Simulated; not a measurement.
# Angle-resolved view of the (100) face of fcc Al (6-atom slab)

Wanted: the bands by layer, the work function or ionisation potential, and valence spectra of the (100) face of fcc Al (6-atom slab).

What experiments report for this system:
- Work function, clean Al(100): 4.41 eV (quoted literature experimental value). Quoted in “Microstructure, Corrosion and Mechanical Properties of TiC Particles/Al-5Mg Composite Fillers for Tungsten Arc Welding of 5083 Aluminum Alloy”, 2019, pmc:6766326.
- Band energy, surface-state band bottom at Gamma-bar, energy below Fermi level: 2.76 eV (angle-resolved UPS (He I); sputtered and annealed clean single-crystal surface; Band bottom from a parabolic fit to the photoemission dispersion; Table II credits the experimental values to ref. 10). Quoted in “Theoretical analysis of the electronic structure of the stable and metastable c(2x2) phases of Na on Al(001): Comparison with angle-resolved ultra-violet photoemission spectra”, 1998, arxiv:cond-mat/9808012.

Calculated with an electronic-structure code; DFT, PBEsol, plane-wave PAW, scalar-relativistic; PAW set soft_1.

### 1. Set-up

The cell holds 6 atoms: 6 Al. Cell: a = 2.864 Å, b = 2.864 Å, c = 24.125 Å, α = 90.0°, β = 90.0°, γ = 90.0°. It derives from Al. How the cell was made: stoichiometric; both faces alike; layers: 6. Regions: L1, 1 atom (1 Al); L2, 1 atom (1 Al); L3, 1 atom (1 Al); mid, 1 atom (1 Al); rest, 2 atoms (2 Al). Vacuum lies along c.

### 2. Relaxing the atoms

The cut or typed positions aren't at rest, and spectra shift with geometry, so the relaxation comes first. 2 atoms are held to stand for the bulk.

The input, input.yaml:

```yaml
crystal:
  lattice:
    - [2.8637824638, 0.0, 0.0]
    - [0.0, 2.8637824638, 0.0]
    - [0.0, 0.0, 24.125]
  atoms:
    - { symbol: Al, position: [0.0, 0.0, 0.70984456] }
    - { symbol: Al, position: [0.5, 0.5, 0.625906736] }
    - { symbol: Al, position: [0.0, 0.0, 0.541968912] }
    - { symbol: Al, position: [0.5, 0.5, 0.458031088] }
    - { symbol: Al, position: [0.0, 0.0, 0.374093264] }
    - { symbol: Al, position: [0.5, 0.5, 0.29015544] }
kpoints:
  mp_grid: { grid: [10, 10, 1] }
scf:
  occupations: { method: fermi_dirac, width: 0.05 }
  n_extra_bands: 8
hamiltonian:
  xc: pbesol
  pseudopotentials: { kind: paw, paw: { folder: soft_1 }, xc_functional: pbe }
output:
  forces: true
  write_potential: true
  volumetric_format: []
relax:
  f_tol: 0.03
  max_steps: 45
  constraints: [{ sites: [2, 3] }]
```

Launch:

```sh
$ dft run input.yaml --threads 4 --pin off --max-ram 11264MiB --backend cpu --events-out ev --progress --plain --runs-dir out
```

Numbers of over 12 decimals in the logs are rounded to 6 here.

Output:

```text
scf.n_extra_bands = 8 over 9 filled bands (N_el = 18.0): the run solves 17 bands
Engine: dft, aarch64-unknown-linux-gnu
Pseudopotentials: kind: paw
Pseudopotential: Al, paw, valence charge 3, recommended cutoff 420 eV (normal), soft_1/Al.paw
Functional definition: PBEsol
  exchange = pbesol_x
  correlation = pbesol_c
Crystal: 6 atoms, lattice volume = 197.855 Å³
Basis set: ecut = 420 eV, 3877 PW (Γ), exchange–correlation on 40×40×324 points (8 copies of the dense FFT grid, shifted against one another)
Bands: 17, of which v1, the nominal top of the filled ones, is band 9 counted from 1 (8 counted from 0)
Symmetry: 16 space group operations
Space group: P4/nmm (ITA 129), of the structure as read, at distance tolerance 5.8e-5 Å
k-points: 21 of 100
Non-local potential: Al, projectors of the file, l = 0: 2, l = 1: 2, l = 2: 1
PAW form: soft (Blöchl's): semilocal exchange-correlation on the pseudo side does not see the compensation charge
PAW frozen core: Al, regenerated for the run's functional, and the local potential with it (the file was generated under x = pbe(κ = 0.804, μ = 0.219515), c = pbe(β = 0.066725))
PAW one-centre angular grid: Al, 110 points (default); XC on 64 Gauss nodes
Initial density: superposition of atomic densities (neutral atoms: chi_scale 0, normalization atom)
Initial wavefunctions: pseudopotential atomic-orbital guess
Functional: x = pbesol(κ = 0.804, μ = 0.123457), c = pbesol(β = 0.046)
SCF iter   1: F=—  HF=-3147.001312 eV  |F-HF|=—  |Δ(HF+E_count)|=         —  Δρ=1.92e-2  dr2=8.00e0  ethr=3.10e-3  ⟨swp⟩=8.9  Hψ=2742  notcnv=0  defer=3
preconditioner: auto → LDOS  [metal: Δε(μ)=0.013 eV  Ē_g=7.273 eV  σ=0.050 eV  W_gap=0.07  n_scr=14 (ndim 8)  ℏωp=11.2 eV  f_vac=0.369  D(μ)=4.05/eV (n_scr^D=14)  β→1.0]
SCF iter   2: F=—  HF=-3146.207899 eV  |F-HF|=—  |Δ(HF+E_count)|=   7.93e-1  Δρ=8.02e-3  dr2=3.08e-1  ethr=3.10e-3  ⟨swp⟩=3.7  Hψ=867  notcnv=0  defer=26
SCF iter   3: F=—  HF=-3146.192845 eV  |F-HF|=—  |Δ(HF+E_count)|=   1.51e-2  Δρ=2.68e-3  dr2=9.91e-2  ethr=1.71e-3  ⟨swp⟩=2.4  Hψ=607  notcnv=0  defer=26
SCF iter   4: F=—  HF=-3146.183246 eV  |F-HF|=—  |Δ(HF+E_count)|=   9.60e-3  Δρ=4.09e-4  dr2=7.85e-4  ethr=5.51e-4  ⟨swp⟩=2.7  Hψ=620  notcnv=0  defer=30
SCF iter   5: F=—  HF=-3146.183194 eV  |F-HF|=—  |Δ(HF+E_count)|=   5.19e-5  Δρ=8.18e-5  dr2=5.91e-5  ethr=4.36e-6  ⟨swp⟩=2.4  Hψ=637  notcnv=0  defer=29
SCF iter   6: F=-3146.183192 eV  HF=-3146.183195 eV  |F-HF|=3.18e-6  |Δ(HF+E_count)|=   1.48e-6  Δρ=2.36e-5  dr2=4.84e-6  ethr=1.25e-7  ⟨swp⟩=12.1  Hψ=2647  notcnv=0
SCF 1 converged in 6 iterations: F = -3146.183192 eV  dr2 = 4.84e-6
  Residual-converged pass: ⟨swp⟩=1.0  Hψ=441  notcnv=0  max |occ|·‖R‖ = 7.0e-9 eV (tolerance 1.0e-8 eV)  dr2=4.84e-6  dr2_onsite=2.84e-8  max |Δocc| = 2.3e-10
  greatest PAW one-centre occupation: 0.482 electrons in one spin orbital (limit 2), on the Al atom at site 5 (counted from 0), in its partial waves of l = 0
relax step   1: F+E_penalty+E_count = -3146.18319196 eV  Δ(F+E_penalty+E_count) = +0.000e0 eV  max|allowed force component| = 4.747e-2 eV/Å  Δτ_max = 0.0000 Å  (6 SCF iters, dr2 threshold 2.25e-5 eV, accepted)
Initial density: handed on by an earlier stage of this run
Initial wavefunctions: those handed on with the density
iter 1 solved again at ethr=1.45e-4 eV; its pass at ethr=3.10e-3 eV (dr2=2.61e-2 eV) is discarded
SCF iter   1: F=—  HF=-3146.186164 eV  |F-HF|=—  |Δ(HF+E_count)|=         —  Δρ=8.65e-4  dr2=2.57e-2  ethr=1.45e-4  ⟨swp⟩=1.6  Hψ=1538  notcnv=0  defer=31
preconditioner: auto → LDOS  [metal: Δε(μ)=0.092 eV  Ē_g=7.040 eV  σ=0.050 eV  W_gap=0.39  n_scr=14 (ndim 8)  ℏωp=11.2 eV  f_vac=0.381  D(μ)=3.04/eV (n_scr^D=12)  β→1.0]
SCF iter   2: F=—  HF=-3146.184580 eV  |F-HF|=—  |Δ(HF+E_count)|=   1.58e-3  Δρ=2.52e-4  dr2=5.47e-4  ethr=1.43e-4  ⟨swp⟩=1.6  Hψ=373  notcnv=0  defer=31
SCF iter   3: F=—  HF=-3146.184394 eV  |F-HF|=—  |Δ(HF+E_count)|=   1.86e-4  Δρ=1.03e-4  dr2=1.92e-4  ethr=3.04e-6  ⟨swp⟩=2.2  Hψ=567  notcnv=0  defer=31
SCF iter   4: F=—  HF=-3146.184388 eV  |F-HF|=—  |Δ(HF+E_count)|=   5.83e-6  Δρ=1.32e-5  dr2=8.08e-7  ethr=1.07e-6  ⟨swp⟩=1.5  Hψ=363  notcnv=0  defer=31
SCF iter   5: F=—  HF=-3146.184456 eV  |F-HF|=—  |Δ(HF+E_count)|=   6.74e-5  Δρ=6.13e-6  dr2=2.90e-7  ethr=5.56e-10  ⟨swp⟩=11.0  Hψ=2320  notcnv=0
SCF iter   6: F=-3146.184456 eV  HF=-3146.184456 eV  |F-HF|=1.37e-8  |Δ(HF+E_count)|=   3.99e-9  Δρ=1.46e-6  dr2=2.07e-8  ethr=5.56e-10  ⟨swp⟩=8.2  Hψ=2190  notcnv=0
SCF 2 converged in 6 iterations: F = -3146.184456 eV  dr2 = 2.07e-8
relax step   2: F+E_penalty+E_count = -3146.18445556 eV  Δ(F+E_penalty+E_count) = -1.264e-3 eV  max|allowed force component| = 2.078e-2 eV/Å  Δτ_max = 0.0362 Å  (6 SCF iters, accepted)
NSCF: frozen V_eff on 21 k-points
the band table was solved once a step of the walk had ended and its energy, with any forces and stress, was formed, with the checks that follow a solve (3435 applications of the Hamiltonian). They found nothing against the state; the energy, forces and stress were not computed again (output.eigenvalues in the input reference)
WARN: The output density's exchange-correlation potential varies sharply where the density is thin. Do not read a vacuum level from v_tot or v_xc, or from such a field of the output density. On a cell that repeats whose density bears no net charge and no dipole along the vacuum's axis use v_es (v_loc + v_h of the components); under efield.dipole_correction with no amplitude use v_es + v_field, which holds any externa [...]
SCF converged after 6 iterations
Free energy (F): -3146.184456 eV
Harris-Foulkes:  -3146.184456 eV  (|F-HF|=1.37e-8)
Internal energy: -3146.159757 eV  (E = F + TS)
E sigma→0 (E₀):  -3146.172106 eV
Entropy (-TS):   -0.024698 eV (-4.116 meV/atom)
Fermi energy:    1.870012 eV
--- Per-component energies (eV) ---
  E_band       = -41.840132
  E_kinetic    = 129.323825
  E_local      = -3422.707190  (includes V_loc(G=0)·N_el)
  E_nonlocal   = 60.835482
  E_hartree    = 1691.357400
  E_xc         = -220.941082
  E_vxc        = -171.486493  (∫ρ·V_xc dr)
  E_paw        = -2740.022428  (= ΣΔE_a)
  E_vpaw       = -20.515688  (= ΣTr[D̂ρ^β])
  E_aug_tail   = -0.000015  (compensation charges beyond the density's cutoff)
  E_ewald      = 1355.879415
  E_core_change = 0.114834  (= ΣΔE_core)
  E_smearing   = -0.024698  (= −TS)
  E_closure    = -0.000000  (closes the sum)
  Σ components = -3146.184456   (vs F -3146.184456, Δ=0.00e0)
--- Forces (eV/Å), atoms counted from 1 ---
  atom   1  Al     0.00000000     0.00000000    -0.02077992
  atom   2  Al     0.00000000     0.00000000    -0.00056507
  atom   3  Al     0.00000000     0.00000000     0.03692184
  atom   4  Al     0.00000000     0.00000000    -0.03692184
  atom   5  Al     0.00000000     0.00000000     0.00056507
  atom   6  Al     0.00000000     0.00000000     0.02077992
  max |Σ_I F_I| component: 8.08e-28 eV/Å
--- Band table (eV; the first three rows and the last of 21) ---
  k-point 0: bands = [... 5 lower, -1.8956, -0.3599, 2.3822, 4.4458, 5.8297, 6.1513, 7.3047, 7.6128, ... 4 higher]
  k-point 1: bands = [... 5 lower, -1.7211, -0.1929, 2.5463, 4.5987, 4.8179, 5.4475, 6.0012, 6.3363, ... 4 higher]
  k-point 2: bands = [... 5 lower, -1.2007, 0.3063, 2.0476, 2.7019, 3.0985, 3.7010, 5.0003, 5.2441, ... 4 higher]
  k-point 20: bands = [... 5 lower, 0.4681, 0.7522, 0.7522, 1.1142, 1.1142, 2.1332, 2.1332, 2.2138, ... 4 higher]
--- Relaxed structure (2 steps of the walk, 2 accepted, 0 SCFs on fresh bases) ---
  F+E_penalty+E_count = -3146.18445556 eV   max|allowed force component| = 2.078e-2 eV/Å
  atoms:
    - { symbol: Al, position: [0, 0, 0.711343] }
    - { symbol: Al, position: [0.5, 0.5, 0.627139] }
    - { symbol: Al, position: [0.0, 0.0, 0.541968912] }
    - { symbol: Al, position: [0.5, 0.5, 0.458031088] }
    - { symbol: Al, position: [0, 0, 0.372861] }
    - { symbol: Al, position: [0.5, 0.5, 0.288657] }
```

Run time: 3.4 s. Hardware: 4 threads of Arm Neoverse V1, shared host; peak memory 0.47 GiB.

Relaxation path:

| step | energy less that of the first step (eV) | largest force component (eV/Å) |
| --- | --- | --- |
| 1 | 0.0000 | 0.0475 |
| 2 | -0.0013 | 0.0208 |

Forces are held to the 16 operations that the run works with; a distortion that breaks them can't arise in this run.

The atoms that moved most (Å):

| atom | dx | dy | dz | length |
| --- | --- | --- | --- | --- |
| Al6 | 0.000 | 0.000 | -0.036 | 0.036 |
| Al1 | 0.000 | 0.000 | 0.036 | 0.036 |
| Al2 | 0.000 | 0.000 | 0.030 | 0.030 |
| Al5 | 0.000 | 0.000 | -0.030 | 0.030 |

Final coordinates:

```xyz
6
Lattice="2.8638 0.0000 0.0000 0.0000 2.8638 0.0000 0.0000 0.0000 24.1250" Properties=species:S:1:pos:R:3
Al    0.0000    0.0000   17.1612
Al    1.4319    1.4319   15.1297
Al    0.0000    0.0000   13.0750
Al    1.4319    1.4319   11.0500
Al    0.0000    0.0000    8.9953
Al    1.4319    1.4319    6.9638
```

This step gave:

| Property | Result |
| --- | --- |
| free energy | -3146.1845 eV |
| energy at zero smearing | -3146.1721 eV |
| smearing term TS | 0.02470 eV |
| Fermi energy | 1.870 eV |
| symmetry operations | 16 |
| work function, upper face | 4.312 eV |
| work function, lower face | 4.312 eV |

The relaxation ends 0.2 meV an atom lower, with a largest force component of 0.021 eV/Å on the free atoms.

### 3. Layer-resolved bands, DOS and potential

This is the main run. States are solved along the surface zone's path and weighed by where they lie along the normal, since photoemission sees the top layers.

The input, input.yaml:

```yaml
crystal:
  lattice:
    - [2.8637824638, 0.0, 0.0]
    - [0.0, 2.8637824638, 0.0]
    - [0.0, 0.0, 24.125]
  atoms:
    - { symbol: Al, position: [0.0, 0.0, 0.711343014] }
    - { symbol: Al, position: [0.5, 0.5, 0.6271393157] }
    - { symbol: Al, position: [0.0, 0.0, 0.541968912] }
    - { symbol: Al, position: [0.5, 0.5, 0.458031088] }
    - { symbol: Al, position: [0.0, 0.0, 0.3728606843] }
    - { symbol: Al, position: [0.5, 0.5, 0.288656986] }
kpoints:
  mp_grid: { grid: [14, 14, 1] }
scf:
  occupations: { method: fermi_dirac, width: 0.05 }
  n_extra_bands: 8
hamiltonian:
  xc: pbesol
  pseudopotentials: { kind: paw, paw: { folder: soft_1 }, xc_functional: pbe }
output:
  forces: true
  write_potential: true
  volumetric_format: []
  dos:
    projected: true
    de: 0.05
    e_range: [-30, 12]
    method: { smearing: { sigma: 0.15, scheme: gaussian } }
  eigenstates:
    kpoints:
      - [0.5, 0.5, 0.0]
      - [0.475, 0.475, 0.0]
      - [0.45, 0.45, 0.0]
      - [0.425, 0.425, 0.0]
      - [0.4, 0.4, 0.0]
      - [0.375, 0.375, 0.0]
      # [... 40 more points ...]
      - [0.5, 0.42857143, 0.0]
      - [0.5, 0.46428571, 0.0]
    e_range: [-8.0, 4.0]
    unfold:
      supercell_matrix: [[1, 0, 0], [0, 1, 0], [0, 0, 1]]
      layers:
        axis: 3
        edges: [0.122854, 0.415446, 0.415546, 0.584454, 0.584554, 0.877146]
```

Output:

```text
[...]
Crystal: 6 atoms, lattice volume = 197.855 Å³
Basis set: ecut = 420 eV, 3877 PW (Γ), exchange–correlation on 40×40×324 points (8 copies of the dense FFT grid, shifted against one another)
Bands: 17, of which v1, the nominal top of the filled ones, is band 9 counted from 1 (8 counted from 0)
Symmetry: 16 space group operations
[...]
k-points: 36 of 196
[...]
SCF iter   1: F=—  HF=-3146.990849 eV  |F-HF|=—  |Δ(HF+E_count)|=         —  Δρ=1.92e-2  dr2=8.08e0  ethr=3.10e-3  ⟨swp⟩=8.9  Hψ=4721  notcnv=0  defer=5
[...]
SCF iter   7: F=-3146.142431 eV  HF=-3146.142431 eV  |F-HF|=3.96e-8  |Δ(HF+E_count)|=   1.06e-8  Δρ=3.55e-6  dr2=7.60e-8  ethr=5.56e-10  ⟨swp⟩=19.8  Hψ=5852  notcnv=0
SCF 1 converged in 7 iterations: F = -3146.142431 eV  dr2 = 7.60e-8
[...]
NSCF: frozen V_eff on 48 k-points
[...]
SCF converged after 7 iterations
Free energy (F): -3146.142431 eV
[...]
Internal energy: -3146.116636 eV  (E = F + TS)
E sigma→0 (E₀):  -3146.129534 eV
Entropy (-TS):   -0.025794 eV (-4.299 meV/atom)
Fermi energy:    1.848961 eV
[...]
--- Forces (eV/Å), atoms counted from 1 ---
  atom   1  Al     0.00000000     0.00000000    -0.01396368
  atom   2  Al     0.00000000     0.00000000    -0.12328778
  atom   3  Al     0.00000000     0.00000000     0.02973729
  atom   4  Al     0.00000000     0.00000000    -0.02973729
  atom   5  Al     0.00000000     0.00000000     0.12328778
  atom   6  Al     0.00000000     0.00000000     0.01396368
  max |Σ_I F_I| component: 1.73e-18 eV/Å
--- Band table (eV; the first three rows and the last of 36) ---
  k-point 0: bands = [... 5 lower, -1.8880, -0.3517, 2.3968, 4.4457, 5.8200, 6.1397, 7.3511, 7.6592, ... 4 higher]
  k-point 1: bands = [... 5 lower, -1.7990, -0.2665, 2.4814, 4.5286, 5.6473, 5.9123, 6.1768, 6.2941, ... 4 higher]
  k-point 2: bands = [... 5 lower, -1.5325, -0.0113, 2.7154, 3.7050, 4.2147, 4.8468, 5.2193, 6.1891, ... 4 higher]
  k-point 35: bands = [... 5 lower, 0.5134, 0.7646, 0.7646, 1.1307, 1.1307, 2.1530, 2.1530, 2.2217, ... 4 higher]
```

Elapsed: 4.8 s, on 4 threads; peak memory 0.48 GiB.

The column dr2 measures how far the density is from self-consistency, as an energy; F and HF (Harris–Foulkes) agree once it is small.

This step gave:

```yaml
free_energy: -3146.1424 eV
energy_at_zero_smearing: -3146.1295 eV
smearing_term_ts: 0.02579 eV
fermi_energy: 1.849 eV
zero_of_energy: Fermi level
share_of_occupied_states_in_no_projected_shell: 0.0145 of the occupied states in the window
dos_at_the_fermi_level: 3.117 states/eV/cell
work_function_upper_face: 4.311 eV
work_function_lower_face: 4.311 eV
```

A(k,E), total over k along the path and E. Zero: Fermi level.

Values in eV⁻¹, 12 rows by 16 columns, each cell a mean:
```
1.68 2.02 2.32 2.08 1.88 0.71 0.29 0.50 1.59 0.81 0.78 0.72 1.40 1.27 2.44 1.98
3.54 2.35 2.59 2.01 0.65 0.51 0.86 0.72 1.01 0.81 1.23 1.68 0.99 0.43 2.55 3.24
2.88 2.42 2.32 1.85 0.30 0.11 0.12 0.11 0.64 1.41 1.09 0.37 0.38 1.52 1.18 3.35
3.83 2.47 1.80 1.03 0.82 0.21 0.11 0.14 0.81 1.56 1.19 1.23 1.78 0.87 1.49 3.36
2.54 2.05 1.27 0.71 0.49 0.91 0.82 0.90 0.66 1.60 1.00 1.15 0.59 1.33 1.36 2.38
2.28 1.37 0.68 0.31 0.80 0.34 0.39 0.33 0.68 1.09 1.35 0.82 1.57 1.26 1.79 2.51
0.89 0.87 0.62 0.63 0.30 0.90 0.86 0.91 0.55 0.68 1.50 1.67 1.02 1.63 2.21 1.01
0.27 1.14 0.71 0.56 0.40 0.19 0.33 0.24 0.21 0.76 1.57 1.26 1.89 1.90 1.98 0.19
0.09 0.94 0.73 0.56 0.74 0.42 0.18 0.25 0.78 0.45 1.40 1.74 1.78 2.48 0.58 0.09
0.05 0.55 0.96 0.68 0.33 0.75 0.94 0.90 0.37 0.68 1.02 2.46 2.61 1.06 0.12 0.05
0.04 0.15 1.08 0.68 0.77 0.26 0.22 0.21 0.62 0.62 1.10 1.73 0.80 0.17 0.06 0.04
0.03 0.05 0.80 0.86 0.41 0.87 0.81 0.88 0.52 0.72 0.99 0.26 0.14 0.07 0.04 0.03
```
Columns: k along the path (Å⁻¹) from 0 to 3.75; rows upwards: E (eV) from -7.7 to 1.50.

A(k,E), top over k along the path and E. Zero: Fermi level.

Ten even steps from '_' (0.01 eV⁻¹) to '@' (1.49 eV⁻¹), each cell a mean:
```
::==--==##--====++::__________==--::::__........==--::**##::
--**==**==++==--::::::......::--::....::--::--++--....%%**::
%%%%##==++##----____..::::::....--....==::**++::..__::##++%%
##**====**++++::________________::..--::--....____..==--%%##
++++++++++====::________________::----::..______..==::::%%**
@@##**++--++::::________________::==::::::____..==--..--++%%
@@**==++==--....::______________--==::--::::--++--..::==--@@
++==++++--..::__..::..______..::::::--..::++==::....==..==++
##**==--::__..::__..::::::::::..__--==..--....__..==::--==##
++==--::....__::..____......____..--::::::__....==--..==++++
----::::__::____::..__________..::..----::::--++--..====++--
..::::........____::::......::::____::==::++==::..--==++==..
__::--....__::______..------::______------......--====++..__
__..::::..__....__________________....----..::==++--**--____
____--......__::..______________..::__----++++==--**==..____
____..::....____::..__________..::____--==--::--**==::______
______::::__::____::::..__..::::____::..====++##++--________
______::::......____..::----::____......--##++==--__________
______..::::__::..______________..::__::--====::____________
________::::..__::..____________::__..::::....______________
________..::::..__::..______..::__..::::..__________________
__________::..::____::::::::::____....::____________________
```
Columns: k along the path (Å⁻¹) from 0 to 3.75; rows upwards: E (eV) from -7.7 to 1.50.

A(k,E), middle over k along the path and E. Zero: Fermi level.

Values in eV⁻¹, 12 rows by 16 columns, each cell a mean:
```
0.49 0.67 0.71 0.70 0.65 0.19 0.07 0.14 0.49 0.25 0.19 0.17 0.33 0.32 0.82 0.57
1.14 0.75 0.74 0.66 0.28 0.14 0.22 0.19 0.33 0.26 0.31 0.40 0.24 0.12 0.88 1.00
0.90 0.72 0.79 0.63 0.09 0.03 0.03 0.03 0.24 0.40 0.29 0.10 0.10 0.42 0.42 1.13
1.51 0.91 0.60 0.36 0.20 0.05 0.03 0.04 0.25 0.45 0.34 0.34 0.49 0.25 0.52 1.35
0.75 0.72 0.51 0.18 0.12 0.22 0.19 0.21 0.16 0.48 0.31 0.32 0.18 0.45 0.45 0.69
1.00 0.57 0.21 0.08 0.19 0.08 0.09 0.08 0.16 0.37 0.40 0.27 0.53 0.43 0.55 0.99
0.38 0.27 0.21 0.17 0.07 0.21 0.20 0.22 0.13 0.25 0.45 0.57 0.34 0.53 0.68 0.50
0.12 0.38 0.24 0.16 0.11 0.05 0.08 0.06 0.06 0.22 0.54 0.41 0.61 0.51 0.84 0.08
0.04 0.34 0.24 0.19 0.20 0.11 0.05 0.07 0.21 0.14 0.52 0.53 0.44 0.93 0.29 0.03
0.02 0.25 0.28 0.23 0.10 0.20 0.25 0.24 0.10 0.23 0.38 0.71 1.05 0.54 0.05 0.02
0.01 0.07 0.37 0.22 0.27 0.08 0.06 0.06 0.21 0.21 0.33 0.87 0.40 0.07 0.02 0.01
0.01 0.02 0.34 0.23 0.14 0.30 0.28 0.31 0.18 0.23 0.35 0.12 0.06 0.03 0.01 0.01
```
Columns: k along the path (Å⁻¹) from 0 to 3.75; rows upwards: E (eV) from -7.7 to 1.50.

(Continued in part 2 of 2.)

[Logs are printed without paths, hosts, clocks, repeated set-up lines and the standing remarks that a program may print on its own settings, such as how far it seeks lower states.]

[Hosts, paths, dates, database ids (printed as entryN), source tags and the programs' standing remarks are cut or masked in the printed files.]

[Maps of the electrostatic potential energy from the program leave out the sawtooth potential of an applied field or a dipole correction, so their vacuum need not be flat; work functions include it.]
